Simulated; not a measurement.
In doubt: masses and optical values from hybrid runs of this build are listed as unsure (in some of the runs), which bears on the screening that GW takes from such a start.

CdPS3 (C2/m), computed twice by G0W0.

```
Cd P S
1.0
     3.05606   -5.29411   -0.00680
     3.05606    5.29411   -0.00680
    -1.98665    0.00000    6.41382
Cd P S
2 2 6
Direct
  0.33227 0.66773 0.00000
  0.66773 0.33227 0.00000
  0.05668 0.05668 0.17393
  0.94332 0.94332 0.82607
  0.40365 0.08520 0.26280
  0.91480 0.59635 0.73720
  0.23492 0.23492 0.74086
  0.76508 0.76508 0.25914
  0.59635 0.91480 0.73720
  0.08520 0.40365 0.26280
```

The structure was relaxed with LDA. The runs that relaxed it are not among those shown.

The first (start LDA, 4×4×2 mesh, 402 empty bands, screening to 90 eV, plasmon pole, PAW set soft_1 files; 1 × NVIDIA GB200 (shared by 2 runs) with 24 threads of Arm Neoverse V2, shared host) gave, on its mesh: starting gap 1.78 eV, G0W0 gap 2.99 eV, RPA ε∞ (mean) 6.53, 11 s.

The second changes start from LDA to PBE0 and frequency model from plasmon pole to contour deformation. What does it give?

It gave: starting gap 3.83 eV, G0W0 gap 3.78 eV, RPA ε∞ (mean) 4.49, 31 s. The G0W0 gap moves by +0.79 eV, +2.05 eV from the start and −1.26 eV from the correction. Σc changes by −0.22 eV at the valence top and +0.16 eV at the conduction bottom, and Σx − Vxc between them by −1.63 eV.

Limits: not at the basis limit; no spin-orbit coupling; coarse k mesh.

[Paths, hosts, dates, memory and timing lines, banners, echoed tables and standing remarks are left out of the program output.]

[Logs are printed without paths, hosts, clocks, repeated set-up lines and the standing remarks that a program may print on its own settings, such as how far it seeks lower states.]

[Runs of the session that timed out or met a known fault of the program may be left out.]

[Cells called generated may have been cut or substituted from an entry of the Crystallography Open Database or the Materials Project.]

[Hosts, paths, dates, database ids (printed as entryN), source tags and the programs' standing remarks are cut or masked in the printed files.]
